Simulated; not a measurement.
## The substitutional impurity As_O in Al2O3 (R-3c) at charge +1

Wanted: the geometry of As_O at charge +1 in Al2O3 (R-3c), and the states that it brings. We take a cell of 80 host atoms with 1 O taken out and 1 As put in.

Method: plane-wave PAW DFT, PBEsol; relaxation and single points of a defect supercell at fixed charge in a uniform background.

### 1. The starting structure

The cell holds 80 atoms: 32 Al, 47 O and 1 As. Its edges and angles: a = 10.278 Å, b = 10.278 Å, c = 10.278 Å, α = 55.3°, β = 55.3°, γ = 55.3°. It derives from Al2O3 (space group R-3c). Nearest the centre at fractional (0.625, 0.278, 0.472): As49 at 0.00 Å, Al2 at 1.86 Å, Al41 at 1.86 Å, Al53 at 1.97 Å, Al54 at 1.97 Å, O16 at 2.53 Å, O80 at 2.53 Å, O58 at 2.62 Å. The cell carries charge +1.

The host's dielectric constants go in as inputs: (3.29, 3.29, 3.26) for the electrons alone, (9.66, 9.66, 11.75) with the ions, from a response run on this crystal (DFPT, PBEsol) at that run's own cell.

The cell's shortest repeat is 9.5 Å.

Spin is on, and the cell's moment is fixed at 2 μB.

### 2. Geometry, PBEsol

Each atom starts 0.05 Å or so off its site in a random direction: a symmetric start keeps its symmetry, and would miss off-centre moves and Jahn–Teller distortions. Forces are taken at one point at (¼, ¼, ¼). The cell holds 1 electron fewer than the neutral one, with a uniform background that keeps it neutral on the whole. The moment is locked at 2 μB to get this spin state; other moments, where tried, are runs of their own.

Contents of qp1_M2.relax/input.yaml:

```yaml
crystal:
  lattice:
    - [4.77330533, 2.75586912, 8.67524507]
    - [-4.77330533, 2.75586912, 8.67524507]
    - [0.0, -5.51173823, 8.67524507]
  atoms:
    - { symbol: Al, position: [0.3239766, 0.3239766, 0.3239766] }
    - { symbol: Al, position: [0.4260234, 0.4260234, 0.4260234] }
    - { symbol: Al, position: [0.0739766, 0.0739766, 0.0739766] }
    - { symbol: Al, position: [0.1760234, 0.1760234, 0.1760234] }
    - { symbol: O, position: [0.22208415, 0.02791585, 0.375] }
    - { symbol: O, position: [0.47208415, 0.125, 0.27791585] }
    - { symbol: O, position: [0.02791585, 0.375, 0.22208415] }
    - { symbol: O, position: [0.375, 0.22208415, 0.02791585] }
    - { symbol: O, position: [0.125, 0.27791585, 0.47208415] }
    - { symbol: O, position: [0.27791585, 0.47208415, 0.125] }
    - { symbol: Al, position: [0.3239766, 0.3239766, 0.8239766] }
    - { symbol: Al, position: [0.4260234, 0.4260234, 0.9260234] }
    - { symbol: Al, position: [0.0739766, 0.0739766, 0.5739766] }
    - { symbol: Al, position: [0.1760234, 0.1760234, 0.6760234] }
    - { symbol: O, position: [0.22208415, 0.02791585, 0.875] }
    - { symbol: O, position: [0.47208415, 0.125, 0.77791585] }
    - { symbol: O, position: [0.02791585, 0.375, 0.72208415] }
    - { symbol: O, position: [0.375, 0.22208415, 0.52791585] }
    - { symbol: O, position: [0.125, 0.27791585, 0.97208415] }
    - { symbol: O, position: [0.27791585, 0.47208415, 0.625] }
    - { symbol: Al, position: [0.3239766, 0.8239766, 0.3239766] }
    - { symbol: Al, position: [0.4260234, 0.9260234, 0.4260234] }
    - { symbol: Al, position: [0.0739766, 0.5739766, 0.0739766] }
    - { symbol: Al, position: [0.1760234, 0.6760234, 0.1760234] }
    - { symbol: O, position: [0.22208415, 0.52791585, 0.375] }
    - { symbol: O, position: [0.47208415, 0.625, 0.27791585] }
    - { symbol: O, position: [0.02791585, 0.875, 0.22208415] }
    - { symbol: O, position: [0.375, 0.72208415, 0.02791585] }
    - { symbol: O, position: [0.125, 0.77791585, 0.47208415] }
    - { symbol: O, position: [0.27791585, 0.97208415, 0.125] }
    - { symbol: Al, position: [0.3239766, 0.8239766, 0.8239766] }
    - { symbol: Al, position: [0.4260234, 0.9260234, 0.9260234] }
    - { symbol: Al, position: [0.0739766, 0.5739766, 0.5739766] }
    - { symbol: Al, position: [0.1760234, 0.6760234, 0.6760234] }
    - { symbol: O, position: [0.22208415, 0.52791585, 0.875] }
    - { symbol: O, position: [0.47208415, 0.625, 0.77791585] }
    - { symbol: O, position: [0.02791585, 0.875, 0.72208415] }
    - { symbol: O, position: [0.375, 0.72208415, 0.52791585] }
    - { symbol: O, position: [0.125, 0.77791585, 0.97208415] }
    - { symbol: O, position: [0.27791585, 0.97208415, 0.625] }
    - { symbol: Al, position: [0.8239766, 0.3239766, 0.3239766] }
    - { symbol: Al, position: [0.9260234, 0.4260234, 0.4260234] }
    - { symbol: Al, position: [0.5739766, 0.0739766, 0.0739766] }
    - { symbol: Al, position: [0.6760234, 0.1760234, 0.1760234] }
    - { symbol: O, position: [0.72208415, 0.02791585, 0.375] }
    - { symbol: O, position: [0.97208415, 0.125, 0.27791585] }
    - { symbol: O, position: [0.52791585, 0.375, 0.22208415] }
    - { symbol: O, position: [0.875, 0.22208415, 0.02791585] }
    - { symbol: As, position: [0.625, 0.27791585, 0.47208415] }
    - { symbol: O, position: [0.77791585, 0.47208415, 0.125] }
    - { symbol: Al, position: [0.8239766, 0.3239766, 0.8239766] }
    - { symbol: Al, position: [0.9260234, 0.4260234, 0.9260234] }
    - { symbol: Al, position: [0.5739766, 0.0739766, 0.5739766] }
    - { symbol: Al, position: [0.6760234, 0.1760234, 0.6760234] }
    - { symbol: O, position: [0.72208415, 0.02791585, 0.875] }
    - { symbol: O, position: [0.97208415, 0.125, 0.77791585] }
    - { symbol: O, position: [0.52791585, 0.375, 0.72208415] }
    - { symbol: O, position: [0.875, 0.22208415, 0.52791585] }
    - { symbol: O, position: [0.625, 0.27791585, 0.97208415] }
    - { symbol: O, position: [0.77791585, 0.47208415, 0.625] }
    - { symbol: Al, position: [0.8239766, 0.8239766, 0.3239766] }
    - { symbol: Al, position: [0.9260234, 0.9260234, 0.4260234] }
    - { symbol: Al, position: [0.5739766, 0.5739766, 0.0739766] }
    - { symbol: Al, position: [0.6760234, 0.6760234, 0.1760234] }
    - { symbol: O, position: [0.72208415, 0.52791585, 0.375] }
    - { symbol: O, position: [0.97208415, 0.625, 0.27791585] }
    - { symbol: O, position: [0.52791585, 0.875, 0.22208415] }
    - { symbol: O, position: [0.875, 0.72208415, 0.02791585] }
    - { symbol: O, position: [0.625, 0.77791585, 0.47208415] }
    - { symbol: O, position: [0.77791585, 0.97208415, 0.125] }
    - { symbol: Al, position: [0.8239766, 0.8239766, 0.8239766] }
    - { symbol: Al, position: [0.9260234, 0.9260234, 0.9260234] }
    - { symbol: Al, position: [0.5739766, 0.5739766, 0.5739766] }
    - { symbol: Al, position: [0.6760234, 0.6760234, 0.6760234] }
    - { symbol: O, position: [0.72208415, 0.52791585, 0.875] }
    - { symbol: O, position: [0.97208415, 0.625, 0.77791585] }
    - { symbol: O, position: [0.52791585, 0.875, 0.72208415] }
    - { symbol: O, position: [0.875, 0.72208415, 0.52791585] }
    - { symbol: O, position: [0.625, 0.77791585, 0.97208415] }
    - { symbol: O, position: [0.77791585, 0.97208415, 0.625] }
  host:
    repeats: [2, 2, 2]
    atoms:
      - { symbol: Al, position: [0.6479532, 0.6479532, 0.6479532] }
      - { symbol: Al, position: [0.8520468, 0.8520468, 0.8520468] }
      # ... 8 more atoms of the perfect host
total_charge: 1
basis:
  ecutwfc: 420
  xc_grid: 2
hamiltonian:
  xc: pbesol
  pseudopotentials: { kind: paw, paw: { folder: soft_1 }, xc_functional: pbe }
kpoints:
  mp_grid: { grid: [1, 1, 1], shift: [0.25, 0.25, 0.25] }
magnetization:
  spin_polarized: true
  initial_magnetization: 2
  spin_locking: { lock_magnetization: hard }
scf:
  occupations: { method: fixed }
  max_iter: 60
output:
  forces: true
  charged_corrections:
    epsilon: [3.29, 3.29, 3.26]
    static_epsilon: [9.66, 9.66, 11.75]
    defect_position: [0.625, 0.277916, 0.472084]
relax:
  f_tol: 0.02
  max_steps: 80
  random_displacement: { amplitude: 0.05, seed: 9611 }
checkpoint:
  write: "../qp1_M2.relax.run"
  compress: false
  write_wavefunctions: true
  write_every: 100000
```

Launch:

```bash
$ dft run input.yaml --threads 4 --pin off --max-ram 7536MiB --backend cpu --events-out ev --progress --plain --runs-dir out
```

Numbers of over 12 decimals in the logs are rounded to 6 here.

Log:

```text
[... repeated set-up lines and file paths are left out, and long positions are rounded to six places ...]
Engine: dft, aarch64-unknown-linux-gnu
Pseudopotentials: kind: paw
Pseudopotential: Al, paw, valence charge 3, recommended cutoff 420 eV (normal), soft_1/Al.paw
Pseudopotential: O, paw, valence charge 6, recommended cutoff 420 eV (normal), soft_1/O.paw
Pseudopotential: As, paw, valence charge 15, recommended cutoff 420 eV (normal), soft_1/As.paw
Functional definition: PBEsol
  exchange = pbesol_x
  correlation = pbesol_c
Crystal: 80 atoms, lattice volume = 684.717 Å³
Basis set: ecut = 420 eV, 13355 PW (Γ), exchange–correlation on 144×144×144 points (8 copies of the dense FFT grid, shifted against one another)
Bands: 277, of which v1, the nominal top of the filled ones, is band 196 counted from 1 (195 counted from 0)
Symmetry: 1 space group operations
k-points: 1
Non-local potential: Al, projectors of the file, l = 0: 2, l = 1: 2, l = 2: 1
Non-local potential: O, projectors of the file, l = 0: 2, l = 1: 2, l = 2: 1
Non-local potential: As, projectors of the file, l = 0: 2, l = 1: 2, l = 2: 3, l = 3: 1
PAW form: soft (Blöchl's): semilocal exchange-correlation on the pseudo side does not see the compensation charge
PAW frozen core: Al, regenerated for the run's functional, and the local potential with it (the file was generated under x = pbe(κ = 0.804, μ = 0.219515), c = pbe(β = 0.066725))
PAW frozen core: O, regenerated for the run's functional, and the local potential with it (the file was generated under x = pbe(κ = 0.804, μ = 0.219515), c = pbe(β = 0.066725))
PAW frozen core: As, regenerated for the run's functional, and the local potential with it (the file was generated under x = pbe(κ = 0.804, μ = 0.219515), c = pbe(β = 0.066725))
PAW one-centre angular grid: Al, 110 points (default); XC on 64 Gauss nodes
PAW one-centre angular grid: O, 110 points (default); XC on 64 Gauss nodes
PAW one-centre angular grid: As, 590 points (default); XC on 64 Gauss nodes
Initial density: superposition of atomic densities (chi_scale 0.1, normalization cell, long waves kept (reshape's long-wave potential 0.71 eV rms))
Starting moments: Σ|m| = 2 μB on 80 of 80 sites
Initial wavefunctions: pseudopotential atomic-orbital guess
Functional: x = pbesol(κ = 0.804, μ = 0.123457), c = pbesol(β = 0.046)
SCF iter   1: F=—  HF=-48110.045891 eV  |F-HF|=—  |Δ(HF+E_count)|=         —  Δρ=5.96e-2 (↑5.96e-2 ↓5.83e-2)  dr2=1.22e2  dr2_m=2.93e-1  M=2.000 μB ∫|m|=2.014 μB  β_m=0.30  ethr=3.10e-3  ⟨swp⟩=5.0  Hψ=1714  notcnv=0  defer=150
preconditioner: auto → Resta (q_TF=auto, 2.486 Å⁻¹)  ε∞=3.4  [insulator: Δε(μ)=0.099 eV  Ē_g=17.883 eV  n_scr=174 (ndim 8)  ℏωp=27.7 eV  f_vac=0.000  ε∞_Penn≈3.4]
spin=Collinear: Resta preconditioning applied to the charge; magnetization (m = ρ↑ − ρ↓) channel mixes plain (no charge-response kernel on spin).
SCF iter   2: F=—  HF=-48084.694362 eV  |F-HF|=—  |Δ(HF+E_count)|=    2.54e1  Δρ=3.17e-2 (↑3.17e-2 ↓3.16e-2)  dr2=4.22e1  dr2_m=1.32e-1  M=2.000 μB ∫|m|=2.062 μB  β_m=0.46  ethr=3.10e-3  ⟨swp⟩=3.0  Hψ=983  notcnv=0  defer=155
SCF iter   3: F=—  HF=-48074.875646 eV  |F-HF|=—  |Δ(HF+E_count)|=    9.82e0  Δρ=2.00e-2 (↑1.45e-2 ↓2.00e-2)  dr2=5.40e0  dr2_m=3.63e-1  M=2.000 μB ∫|m|=2.213 μB  β_m=0.45  ethr=3.10e-3  ⟨swp⟩=3.0  Hψ=889  notcnv=0  defer=158
SCF iter   4: F=—  HF=-48073.940126 eV  |F-HF|=—  |Δ(HF+E_count)|=   9.36e-1  Δρ=1.05e-2 (↑8.26e-3 ↓1.05e-2)  dr2=1.33e0  dr2_m=1.49e-1  M=2.000 μB ∫|m|=2.171 μB  β_m=0.68  ethr=1.38e-3  ⟨swp⟩=2.0  Hψ=970  notcnv=0  defer=158
SCF iter   5: F=—  HF=-48073.821454 eV  |F-HF|=—  |Δ(HF+E_count)|=   1.19e-1  Δρ=2.82e-3 (↑2.07e-3 ↓2.82e-3)  dr2=1.12e-1  dr2_m=4.51e-3  M=2.000 μB ∫|m|=2.107 μB  β_m=0.68  ethr=3.39e-4  ⟨swp⟩=3.0  Hψ=808  notcnv=0  defer=158
SCF iter   6: F=—  HF=-48073.817570 eV  |F-HF|=—  |Δ(HF+E_count)|=   3.88e-3  Δρ=1.48e-3 (↑9.09e-4 ↓1.48e-3)  dr2=3.18e-2  dr2_m=1.47e-3  M=2.000 μB ∫|m|=2.097 μB  β_m=0.60  ethr=2.85e-5  ⟨swp⟩=2.5  Hψ=967  notcnv=0  defer=158
SCF iter   7: F=—  HF=-48073.813455 eV  |F-HF|=—  |Δ(HF+E_count)|=   4.12e-3  Δρ=4.61e-4 (↑3.57e-4 ↓4.61e-4)  dr2=3.51e-3  dr2_m=1.91e-4  M=2.000 μB ∫|m|=2.096 μB  β_m=0.68  ethr=8.12e-6  ⟨swp⟩=2.5  Hψ=749  notcnv=0  defer=158
SCF iter   8: F=—  HF=-48073.814160 eV  |F-HF|=—  |Δ(HF+E_count)|=   7.04e-4  Δρ=2.23e-4 (↑1.43e-4 ↓2.23e-4)  dr2=7.26e-4  dr2_m=2.76e-5  M=2.000 μB ∫|m|=2.095 μB  β_m=0.62  ethr=8.96e-7  ⟨swp⟩=2.5  Hψ=780  notcnv=0  defer=158
SCF iter   9: F=—  HF=-48073.814153 eV  |F-HF|=—  |Δ(HF+E_count)|=   7.18e-6  Δρ=5.58e-5 (↑4.34e-5 ↓5.58e-5)  dr2=5.26e-5  dr2_m=2.26e-6  M=2.000 μB ∫|m|=2.095 μB  β_m=0.68  ethr=1.85e-7  ⟨swp⟩=2.0  Hψ=752  notcnv=0  defer=158
SCF iter  10: F=—  HF=-48073.814172 eV  |F-HF|=—  |Δ(HF+E_count)|=   1.99e-5  Δρ=2.57e-5 (↑2.15e-5 ↓2.57e-5)  dr2=1.31e-5  dr2_m=2.97e-7  M=2.000 μB ∫|m|=2.095 μB  β_m=0.67  ethr=2.55e-9  ⟨swp⟩=4.0  Hψ=1509  notcnv=0
SCF iter  11: F=-48073.814173 eV  HF=-48073.814174 eV  |F-HF|=7.15e-7  |Δ(HF+E_count)|=   1.79e-6  Δρ=9.33e-6 (↑7.86e-6 ↓9.33e-6)  dr2=1.64e-6  dr2_m=1.83e-8  M=2.000 μB ∫|m|=2.095 μB  ethr=2.55e-9  ⟨swp⟩=3.0  Hψ=1242  notcnv=0
SCF 1 converged in 11 iterations: F = -48073.814173 eV  dr2 = 1.64e-6
  greatest PAW one-centre occupation: 1.000 electrons in one spin orbital (limit 2), on the As atom at site 48 (counted from 0), in its partial waves of l = 2
relax step   1: F+E_penalty+E_count = -48073.81417343 eV  Δ(F+E_penalty+E_count) = +0.000e0 eV  max|allowed force component| = 1.750e1 eV/Å  Δτ_max = 0.0000 Å  (11 SCF iters, dr2 threshold 1.00e-5 eV, accepted)
[... the SCF cycles and remarks between the steps are left out from here to the last step ...]
relax step   2: F+E_penalty+E_count = -48080.70549484 eV  Δ(F+E_penalty+E_count) = -6.891e0 eV  max|allowed force component| = 6.341e0 eV/Å  Δτ_max = 0.1948 Å  (6 SCF iters, dr2 threshold 1.00e-4 eV, accepted)
relax step   3: F+E_penalty+E_count = -48083.53591966 eV  Δ(F+E_penalty+E_count) = -2.830e0 eV  max|allowed force component| = 1.691e0 eV/Å  Δτ_max = 0.2000 Å  (6 SCF iters, dr2 threshold 1.00e-4 eV, accepted)
relax step   4: F+E_penalty+E_count = -48083.76341948 eV  Δ(F+E_penalty+E_count) = -2.275e-1 eV  max|allowed force component| = 2.507e-1 eV/Å  Δτ_max = 0.0769 Å  (5 SCF iters, dr2 threshold 1.00e-4 eV, accepted)
relax step   5: F+E_penalty+E_count = -48083.77252239 eV  Δ(F+E_penalty+E_count) = -9.103e-3 eV  max|allowed force component| = 5.668e-2 eV/Å  Δτ_max = 0.0185 Å  (5 SCF iters, dr2 threshold 3.93e-6 eV, accepted)
SCF iter   1: F=—  HF=-48083.772873 eV  |F-HF|=—  |Δ(HF+E_count)|=         —  Δρ=2.46e-4 (↑2.03e-4 ↓2.46e-4)  dr2=1.15e-3  dr2_m=2.81e-5  M=2.000 μB ∫|m|=2.083 μB  β_m=0.30  ethr=1.05e-6  ⟨swp⟩=4.5  Hψ=1085  notcnv=0  defer=158
SCF iter   2: F=—  HF=-48083.772649 eV  |F-HF|=—  |Δ(HF+E_count)|=   2.25e-4  Δρ=1.59e-4 (↑1.27e-4 ↓1.59e-4)  dr2=4.45e-4  dr2_m=1.45e-5  M=2.000 μB ∫|m|=2.083 μB  β_m=0.54  ethr=2.92e-7  ⟨swp⟩=2.0  Hψ=964  notcnv=0  defer=156
SCF iter   3: F=—  HF=-48083.772536 eV  |F-HF|=—  |Δ(HF+E_count)|=   1.12e-4  Δρ=2.62e-5 (↑2.62e-5 ↓2.36e-5)  dr2=9.71e-6  dr2_m=1.17e-6  M=2.000 μB ∫|m|=2.083 μB  β_m=0.71  ethr=1.14e-7  ⟨swp⟩=2.0  Hψ=794  notcnv=0  defer=156
SCF iter   4: F=—  HF=-48083.772992 eV  |F-HF|=—  |Δ(HF+E_count)|=   4.55e-4  Δρ=1.61e-5 (↑1.61e-5 ↓1.38e-5)  dr2=3.68e-6  dr2_m=1.20e-7  M=2.000 μB ∫|m|=2.083 μB  β_m=0.74  ethr=2.48e-9  ⟨swp⟩=2.0  Hψ=794  notcnv=0  defer=154
SCF iter   5: F=—  HF=-48083.772992 eV  |F-HF|=—  |Δ(HF+E_count)|=   2.94e-7  Δρ=2.73e-6 (↑2.18e-6 ↓2.73e-6)  dr2=1.28e-7  dr2_m=2.38e-9  M=2.000 μB ∫|m|=2.083 μB  β_m=0.76  ethr=9.40e-10  ⟨swp⟩=3.0  Hψ=707  notcnv=0  defer=154
SCF iter   6: F=-48083.772992 eV  HF=-48083.772992 eV  |F-HF|=2.35e-8  |Δ(HF+E_count)|=   6.16e-9  Δρ=1.46e-6 (↑1.41e-6 ↓1.46e-6)  dr2=3.90e-8  dr2_m=4.73e-10  M=2.000 μB ∫|m|=2.083 μB  ethr=2.55e-11  ⟨swp⟩=4.0  Hψ=1396  notcnv=0
SCF 6 converged in 6 iterations: F = -48083.772992 eV  dr2 = 3.90e-8
relax step   6: F+E_penalty+E_count = -48083.77299152 eV  Δ(F+E_penalty+E_count) = -4.691e-4 eV  max|allowed force component| = 1.091e-2 eV/Å  Δτ_max = 0.0063 Å  (6 SCF iters, accepted)
NSCF: frozen V_eff on 1 k-points
the band table was solved once a step of the walk had ended and its energy, with any forces and stress, was formed, with the checks that follow a solve (2806 applications of the Hamiltonian). They found nothing against the state; [...]
SCF converged after 6 iterations
Stability checked in part: among states of this total moment the steps that led to this state did not find it unstable. No probe was made; neither looks for a lower state of another moment (fixed_total_moment; see scf.lower_state_search)
Magnetization: 2.0000 μB (197.0000 up, 195.0000 down)
Absolute magnetization: 2.0797 μB (∫|ρ↑−ρ↓|, with the PAW one-centre terms)
Spin contamination: 0.0027 ħ² per cell (⟨S²⟩ above its minimum at these occupations)
Per-site moments (μB) at R_I (Å): [(0.000100657, 0.753561), (0.00196643, 0.721376), (-1.650316995065339e-5, 0.764895), [... 77 left out ...]
Free energy (F): -48083.772992 eV
Harris-Foulkes:  -48083.772992 eV  (|F-HF|=2.35e-8)
Internal energy: -48083.772992 eV  (E = F + TS)
E sigma→0 (E₀):  -48083.772992 eV
Fermi energy:    9.974212 (↑ 9.974212, ↓ 9.444550) eV
--- Per-component energies (eV) ---
  E_band       = 315.061726
  E_kinetic    = 9031.166906
  E_local      = -17307.864329  (includes V_loc(G=0)·N_el)
  E_nonlocal   = 2386.112824
  E_hartree    = 6947.936199
  E_xc         = -4678.222354
  E_vxc        = -5395.613200  (∫ρ·V_xc dr)
  E_paw        = -23993.246502  (= ΣΔE_a)
  E_vpaw       = -2294.649505  (= ΣTr[D̂ρ^β])
  E_aug_tail   = 0.037209  (compensation charges beyond the density's cutoff)
  E_ewald      = -20472.930356
  E_core_change = 3.237412  (= ΣΔE_core)
  E_smearing   = -0.000000  (= −TS)
  E_closure    = 0.000000  (closes the sum)
  E_deformation_potential = 18.890637  (in the stress; not in F)
  Σ components = -48083.772992   (vs F -48083.772992, Δ=0.00e0)
--- Forces (eV/Å), atoms counted from 1 ---
  atom   1  Al    -0.00005013    -0.00240529     0.00122213
  atom   2  Al    -0.00558461    -0.00776569    -0.00147899
  [... 13 atoms left out ...]
  atom  16  O     -0.00039463     0.00733907     0.00420662
  [... 1 atom left out ...]
  atom  18  O     -0.00150292     0.00222639    -0.00158774
  [... 22 atoms left out ...]
  atom  41  Al     0.01091121    -0.00013393     0.00287535
  [... 3 atoms left out ...]
  atom  45  O     -0.00060234    -0.00248390     0.00142868
  [... 3 atoms left out ...]
  atom  49  As    -0.00218569     0.00421742    -0.00040914
  [... 3 atoms left out ...]
  atom  53  Al     0.00168228    -0.00131011    -0.00528802
  atom  54  Al     0.00157333    -0.00147137     0.00389510
  [... 3 atoms left out ...]
  atom  58  O     -0.00034084     0.00284810     0.00280213
  [... 21 atoms left out ...]
  atom  80  O     -0.00399346     0.00279519    -0.00432974
  max |Σ_I F_I| component: 1.25e-4 eV/Å
--- Charged-cell corrections in eV (Makov–Payne, q = +1.000 e, ε = [9.660, 9.660, 11.750]) ---
  F (periodic)     = -48083.772992  (uncorrected; the corrections below are reported, never added to it)
  E_corr1          = +0.228800  (monopole, q²α_M/2ε̄L, of the cell on which ε is isotropic)
  F Makov-Payne    = -48083.544192  (F + E_corr1; no measured alignment; for a localised charge, not one spread in a band: unchecked)
  no potential alignment in this run, which stands beside a crystal: run the host's input off dft write-host-input, and read the two finished runs by dft place-levels (neither reads a slab, a wire or a sheet, whose cell leaves a vacuum)
--- Band table (eV) ---
  k-point 0 ↑: bands = ["-24.7418", "-24.7302", "-24.5568", "-24.5232", [... 269 left out ...] "20.7394", "20.7712", "20.8635", "20.8930"]
  k-point 0 ↓: bands = ["-24.5348", "-24.5268", "-24.4365", "-24.3989", [... 269 left out ...] "20.7594", "20.8095", "20.8800", "20.9159"]
--- Relaxed structure (6 steps of the walk, 6 accepted, 0 SCFs on fresh bases) ---
  F+E_penalty+E_count = -48083.77299152 eV   max|allowed force component| = 1.091e-2 eV/Å
  atoms:
    - { symbol: Al, position: [0.320954, 0.318476, 0.322347] }
    - { symbol: Al, position: [0.377456, 0.456123, 0.422887] }
    [... 13 atoms left out ...]
    - { symbol: O, position: [0.471811, 0.122405, 0.776748] }
    [... 1 atom left out ...]
    - { symbol: O, position: [0.363196, 0.222118, 0.528613] }
    [... 22 atoms left out ...]
    - { symbol: Al, position: [0.872240, 0.326930, 0.293508] }
    [... 3 atoms left out ...]
    - { symbol: O, position: [0.716439, 0.030428, 0.378938] }
    [... 3 atoms left out ...]
    - { symbol: As, position: [0.624883, 0.305245, 0.444457] }
    [... 3 atoms left out ...]
    - { symbol: Al, position: [0.556077, 0.061910, 0.585155] }
    - { symbol: Al, position: [0.693579, 0.164619, 0.687877] }
    [... 3 atoms left out ...]
    - { symbol: O, position: [0.886449, 0.221153, 0.527637] }
    [... 21 atoms left out ...]
    - { symbol: O, position: [0.777853, 0.973054, 0.627319] }
```

Elapsed: 3 min, on 4 threads of Arm Neoverse N1, shared host; peak memory 2.3 GiB.

(Part 1 of 2 ends here.)

[Logs are printed without paths, hosts, clocks, repeated set-up lines and the standing remarks that a program may print on its own settings, such as how far it seeks lower states.]

[Hosts, paths, dates, database ids (printed as entryN), source tags and the programs' standing remarks are cut or masked in the printed files.]

[A defect's name tells the site on which it was built; relaxed atoms can leave that site.]

[For some hosts the program warned that the k-mesh of the response run may be too coarse for force constants and the static dielectric constant; such warnings are not shown here.]
